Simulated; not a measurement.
# Na2WO4 (Fd-3m): cost and accuracy of phonon frequencies, part 3 of 3

Which level is worth its cost for the vibrations of Na2WO4 (Fd-3m)?

DFT PBEsol, scalar-relativistic, plane waves, PAW; PAW set soft_1 (the session's first sound run).

So far, highest optical mode at the zone centre (no LO-TO term) (cm⁻¹): step 4 (phonons at this level, cutoff 420 eV, level PBEsol, PAW …) 925.

## (6) Phonons at this level, cutoff 420 eV, level LDA, PAW; PAW set soft 1

Level of this step: DFT LDA, scalar-relativistic, plane waves, PAW; PAW set soft_1.

Phonons at this level's own cell.

The input, input.yaml:

```yaml
crystal:
  lattice:
    - [0.0, 4.4653981387, 4.4653981387]
    - [4.4653981387, 0.0, 4.4653981387]
    - [4.4653981387, 4.4653981387, 0.0]
  atoms:
    - { symbol: Na, position: [0.625, 0.625, 0.625] }
    - { symbol: Na, position: [0.125, 0.625, 0.625] }
    - { symbol: Na, position: [0.625, 0.625, 0.125] }
    - { symbol: Na, position: [0.625, 0.125, 0.625] }
    - { symbol: W, position: [0.0, 0.0, 0.0] }
    - { symbol: W, position: [0.25, 0.25, 0.25] }
    - { symbol: O, position: [0.8850872467, 0.8850872467, 0.8850872467] }
    - { symbol: O, position: [0.9052617401, 0.3649127533, 0.3649127533] }
    - { symbol: O, position: [0.8850872467, 0.8850872467, 0.3447382599] }
    - { symbol: O, position: [0.3649127533, 0.9052617401, 0.3649127533] }
    - { symbol: O, position: [0.3447382599, 0.8850872467, 0.8850872467] }
    - { symbol: O, position: [0.3649127533, 0.3649127533, 0.3649127533] }
    - { symbol: O, position: [0.8850872467, 0.3447382599, 0.8850872467] }
    - { symbol: O, position: [0.3649127533, 0.3649127533, 0.9052617401] }
kpoints:
  mp_grid: { grid: [4, 4, 4] }
hamiltonian:
  xc: lda
  pseudopotentials: { kind: paw, paw: { folder: soft_1 }, xc_functional: pbe }
scf:
  occupations: { method: fixed }
output:
  eigenvalues: true
phonons:
  method: dfpt
  dielectric: true
  rigid_motions: translations
  raman: true
```

The run is started by

```sh
$ dft run input.yaml --threads 16 --pin off --max-ram 61440MiB --backend cuda --events-out ev --progress --plain --runs-dir out
```

Numbers of over 12 decimals in the logs are rounded to 6 here.

The program printed:

```text
[...]
Crystal: 14 atoms, lattice volume = 178.078 Å³
Basis set: ecut = 420 eV, 3479 PW (Γ), exchange–correlation on 96×96×96 points (8 copies of the dense FFT grid, shifted against one another)
Bands: 70, of which v1, the nominal top of the filled ones, is band 56 counted from 1 (55 counted from 0)
Symmetry: 48 space group operations
k-points: 24 of 64 (irreducible under 2 space group operations, time reversal used)
[...]
371.88      3             0.0000                 1.7125           0.750
        381.41      2             0.0000                 0.0000               —
        825.56      3             0.0000                46.4676           0.750
        839.67      2            54.6579                 0.0000               —
        907.59      1            30.8987                 0.0000               —
        938.34      1             0.0000                 0.0000               —
        943.01      1             0.0000               327.6507           0.000
[key lines of the parts left out:]
SCF converged after 11 iterations
```

Elapsed: 14 s, on 1 × NVIDIA GB200 with 16 threads of Arm Neoverse V2, shared host; peak memory 2.6 GiB.

Without the LO-TO term. Patterns of degenerate modes are one choice out of their space. Modes at Γ, with each element's share of the kinetic energy; the lowest 24 and highest 6 of 42:

```
mode  frequency (cm⁻¹)  symmetry  Na %  W %  O %
   1               0.0  acoustic    16   63   22
   2               0.0  acoustic    16   63   22
   3               0.0  acoustic    16   63   22
   4              96.5       T2g     0   83   17
   5              96.5       T2g     0   83   17
   6              96.5       T2g     0   83   17
   7             129.1       T2u    66    0   34
   8             129.1       T2u    66    0   34
   9             129.1       T2u    66    0   34
  10             174.2       T1u    76   17    7
  11             174.2       T1u    76   17    7
  12             174.2       T1u    76   17    7
  13             177.5       T1g     0    0  100
  14             177.5       T1g     0    0  100
  15             177.5       T1g     0    0  100
  16             215.8        Eu    98    0    2
  17             215.8        Eu    98    0    2
  18             240.9       T1u    95    2    3
  19             240.9       T1u    95    2    3
  20             240.9       T1u    95    2    3
  21             254.6       T2u    34    0   66
  22             254.6       T2u    34    0   66
  23             254.6       T2u    34    0   66
  24             292.3       A2u   100    0    0
  37             825.6       T2g     0   12   88
  38             839.7       T1u     0   12   88
  39             839.7       T1u     0   12   88
  40             839.7       T1u     0   12   88
  41             938.3       A2u     0    0  100
  42             943.0       A1g     0    0  100
```

The highest optical mode at the zone centre (no LO-TO term) is 943.0 cm⁻¹, +18.0 cm⁻¹ against the base run, at a volume -5.8 % from the base. Acoustic zeros apart, the lowest mode solved is real, 96.5 cm⁻¹.

## (7) Relaxation at the next level, cutoff 500 eV, level r2SCAN, PAW; PAW set soft 1

The meta-GGA r2SCAN uses the kinetic energy density and often gives cells nearer experiment than a GGA. The cell is relaxed at this level first, starting from the base cell; the level goes from PBEsol, PAW; PAW set soft_1 to r2SCAN, PAW; PAW set soft_1, with a cutoff of 500 eV.

This step: DFT r2SCAN, scalar-relativistic, plane waves, PAW; PAW set soft_1.

The input, input.yaml:

```yaml
crystal:
  lattice:
    - [0.0, 4.5546194265, 4.5546194265]
    - [4.5546194265, 0.0, 4.5546194265]
    - [4.5546194265, 4.5546194265, 0.0]
  atoms:
    - { symbol: Na, position: [0.625, 0.625, 0.625] }
    - { symbol: Na, position: [0.125, 0.625, 0.625] }
    - { symbol: Na, position: [0.625, 0.625, 0.125] }
    - { symbol: Na, position: [0.625, 0.125, 0.625] }
    - { symbol: W, position: [0.0, 0.0, 0.0] }
    - { symbol: W, position: [0.25, 0.25, 0.25] }
    - { symbol: O, position: [0.8867284358, 0.8867284358, 0.8867284358] }
    - { symbol: O, position: [0.9101853073, 0.3632715642, 0.3632715642] }
    - { symbol: O, position: [0.8867284358, 0.8867284358, 0.3398146927] }
    - { symbol: O, position: [0.3632715642, 0.9101853073, 0.3632715642] }
    - { symbol: O, position: [0.3398146927, 0.8867284358, 0.8867284358] }
    - { symbol: O, position: [0.3632715642, 0.3632715642, 0.3632715642] }
    - { symbol: O, position: [0.8867284358, 0.3398146927, 0.8867284358] }
    - { symbol: O, position: [0.3632715642, 0.3632715642, 0.9101853073] }
kpoints:
  mp_grid: { grid: [4, 4, 4] }
hamiltonian:
  xc: r2scan
  pseudopotentials: { kind: paw, paw: { folder: soft_1 } }
scf:
  occupations: { method: fixed }
output:
  forces: true
  stress: true
  eigenvalues: true
relax:
  adjacent_minimum: "off"
  f_tol: 0.001
  max_steps: 60
  cell: { stress_tol: 0.01 }
```

The program printed:

```text
[...]
Crystal: 14 atoms, lattice volume = 188.967 Å³
Basis set: ecut = 500 eV, 4813 PW (Γ), exchange–correlation on 192×192×192 points (64 copies of the dense FFT grid, shifted against one another)
Bands: 70, of which v1, the nominal top of the filled ones, is band 56 counted from 1 (55 counted from 0)
Symmetry: 48 space group operations
[...]
k-points: 8 of 64
[...]
- { symbol: W, position: [0, 0, 0] }
    - { symbol: W, position: [0.25, 0.25, 0.25] }
    - { symbol: O, position: [0.886673, 0.886673, 0.886673] }
    - { symbol: O, position: [0.910020, 0.363327, 0.363327] }
    - { symbol: O, position: [0.886673, 0.886673, 0.339980] }
    - { symbol: O, position: [0.363327, 0.910020, 0.363327] }
    - { symbol: O, position: [0.339980, 0.886673, 0.886673] }
    - { symbol: O, position: [0.363327, 0.363327, 0.363327] }
    - { symbol: O, position: [0.886673, 0.339980, 0.886673] }
    - { symbol: O, position: [0.363327, 0.363327, 0.910020] }
[key lines of the parts left out:]
SCF converged after 6 iterations
P = ⅓ Tr σ = 0.0020 GPa (0.020 kbar)
```

Wall time 2.8 s (1 × NVIDIA GB200 with 16 threads); peak memory 1.2 GiB.

The steps of the relaxation:

```csv
step,energy less that of the first step (eV),largest force component (eV/Å),pressure (GPa),volume (Å³)
1,0.0000,0.0795,-0.89,188.97
2,-0.0034,0.0117,-0.07,188.10
3,-0.0038,0.0021,0.00,187.70
4,-0.0038,0.0000,0.00,187.65
5,-0.0032,0.0001,0.00,187.65
```

The log counts 1 steps on a newly chosen plane-wave basis, not all of them marked here; energy and pressure can jump at such steps.

Forces are held to the 48 operations that the run works with; a distortion that breaks them can't arise in this run.

| conventional cell, symmetrised | before | after | change |
| --- | --- | --- | --- |
| a (Å) | 9.109 | 9.088 | -0.2 % |
| b (Å) | 9.109 | 9.088 | -0.2 % |
| c (Å) | 9.109 | 9.088 | -0.2 % |
| volume (Å³/atom) | 13.50 | 13.40 | -0.7 % |

Numbers from this step:

```
pressure           : 0.002047 GPa
gap on the k-mesh  : 5.731 eV
volume per atom    : 13.40 Å³
direct gap on mesh : 5.761 eV
```

The volume is 13.40 Å³/atom, -0.7 % against the base level.

## (8) Phonons at this level, cutoff 500 eV, level r2SCAN, PAW; PAW set soft 1

Phonons at this level's own cell.

The input, input.yaml:

```yaml
crystal:
  lattice:
    - [0.0, 4.5440184451, 4.5440184451]
    - [4.5440184451, 0.0, 4.5440184451]
    - [4.5440184451, 4.5440184451, 0.0]
  atoms:
    - { symbol: Na, position: [0.625, 0.625, 0.625] }
    - { symbol: Na, position: [0.125, 0.625, 0.625] }
    - { symbol: Na, position: [0.625, 0.625, 0.125] }
    - { symbol: Na, position: [0.625, 0.125, 0.625] }
    - { symbol: W, position: [0.0, 0.0, 0.0] }
    - { symbol: W, position: [0.25, 0.25, 0.25] }
    - { symbol: O, position: [0.886673286, 0.886673286, 0.886673286] }
    - { symbol: O, position: [0.910019858, 0.363326714, 0.363326714] }
    - { symbol: O, position: [0.886673286, 0.886673286, 0.339980142] }
    - { symbol: O, position: [0.363326714, 0.910019858, 0.363326714] }
    - { symbol: O, position: [0.339980142, 0.886673286, 0.886673286] }
    - { symbol: O, position: [0.363326714, 0.363326714, 0.363326714] }
    - { symbol: O, position: [0.886673286, 0.339980142, 0.886673286] }
    - { symbol: O, position: [0.363326714, 0.363326714, 0.910019858] }
kpoints:
  mp_grid: { grid: [4, 4, 4] }
hamiltonian:
  xc: r2scan
  pseudopotentials: { kind: paw, paw: { folder: soft_1 } }
scf:
  occupations: { method: fixed }
output:
  eigenvalues: true
phonons:
  method: dfpt
  dielectric: true
  rigid_motions: translations
```

The program printed:

```text
[...]
Crystal: 14 atoms, lattice volume = 187.651 Å³
Basis set: ecut = 500 eV, 4693 PW (Γ), exchange–correlation on 480×480×480 points (1000 copies of the dense FFT grid, shifted against one another)
Bands: 70, of which v1, the nominal top of the filled ones, is band 56 counted from 1 (55 counted from 0)
Symmetry: 48 space group operations
k-points: 24 of 64 (irreducible under 2 space group operations, time reversal used)
[...]
ω (cm⁻¹)  modes    IR ((D/Å)²/amu)
[...]
optical modes at Γ + LO–TO along q̂ = [1.0000, 0.0000, 0.0000]:
      ω (cm⁻¹)  modes    IR ((D/Å)²/amu)
[...]
optical modes at Γ + LO–TO along q̂ = [0.0000, 1.0000, 0.0000]:
      ω (cm⁻¹)  modes    IR ((D/Å)²/amu)
[...]
optical modes at Γ + LO–TO along q̂ = [0.0000, 0.0000, 1.0000]:
      ω (cm⁻¹)  modes    IR ((D/Å)²/amu)
[...]
830.10      2            56.3529
        902.71      1            32.0375
        936.19      1             0.0000
        941.39      1             0.0000
[key lines of the parts left out:]
SCF converged after 11 iterations
```

It took 17 s on 1 × NVIDIA GB200 with 16 threads; peak memory 31 GiB; 2.7 min of CPU time.

The highest optical mode at the zone centre (no LO-TO term) is 941.4 cm⁻¹, +16.4 cm⁻¹ against the base run, at a volume -0.7 % from the base. Acoustic zeros apart, the lowest mode solved is real, 95.5 cm⁻¹.

## (9) Side by side

Times are for 1 × NVIDIA GB200 with 16 threads of Arm Neoverse V2, shared host. The runs compared:

| no. | level | highest optical mode at the zone centre (no LO-TO term) (cm⁻¹) | volume per atom (Å³) | lowest optical zone-centre mode (cm⁻¹) | time | memory (GiB) |
| --- | --- | --- | --- | --- | --- | --- |
| 1 | PBEsol, PAW; PAW set soft_1 | 925.0 | 13.50 | 88.8 | 15 s | 2.7 |
| 2 | LDA, PAW; PAW set soft_1 | 943.0 | 12.72 | 96.45 | 14 s | 2.6 |
| 3 | r2SCAN, PAW; PAW set soft_1 | 941.4 | 13.40 | 95.47 | 17 s | 31 |

## (10) The ladder

All rungs together, with their cost.

Cost is the CPU time of the rung's last relaxation and its phonon run, which differ in method or in what they compute, so the costs are not like for like, without the time of the graphics card. Ladder, by row:

```csv
level,volume (Å³/atom),gap on mesh (eV),highest optical mode at Γ (cm⁻¹),"lowest solved mode, acoustic zeros apart (cm⁻¹)",highest frequency (cm⁻¹),zero-point energy (eV/cell),mean ε∞,core-minutes
"PBEsol, PAW; PAW set soft_1",13.5,4.977,925,88.8,–,–,2.864,1.8
"LDA, PAW; PAW set soft_1",12.72,5.108,943,96.5,–,–,2.949,1.7
"r2SCAN, PAW; PAW set soft_1",13.4,5.731,941.4,95.5,–,–,2.731,2.8
```

## (11) Summary of results

```yaml
highest_optical_mode_at_the_zone_centre_no_lo_to_term_pbesol_paw_paw_set_soft_1: 925 cm⁻¹
highest_optical_mode_at_the_zone_centre_no_lo_to_term_lda_paw_paw_set_soft_1: 943 cm⁻¹
highest_optical_mode_at_the_zone_centre_no_lo_to_term_r2scan_paw_paw_set_soft_1: 941 cm⁻¹
```

In words: Across the rungs the highest optical mode at the zone centre (no LO-TO term) spans 925 cm⁻¹ (PBEsol, PAW; PAW set soft_1) to 943 cm⁻¹ (LDA, PAW; PAW set soft_1), a spread of 1.9 % of the base value, while the cell spans 12.72 (LDA, PAW; PAW set soft_1) to 13.50 Å³/atom (PBEsol, PAW; PAW set soft_1). The lowest optical mode at Γ spans 89 cm⁻¹ (PBEsol, PAW; PAW set soft_1) to 96 cm⁻¹ (LDA, PAW; PAW set soft_1). Spin-orbit coupling is left out, which can matter for the heavy elements here. The PAW files were made for PBE and serve the other functionals too. These are harmonic frequencies at zero temperature: anharmonic shifts, linewidths and thermal expansion are left out.

[Logs are printed without paths, hosts, clocks, repeated set-up lines and the standing remarks that a program may print on its own settings, such as how far it seeks lower states.]

[Hosts, paths, dates, database ids (printed as entryN), source tags and the programs' standing remarks are cut or masked in the printed files.]
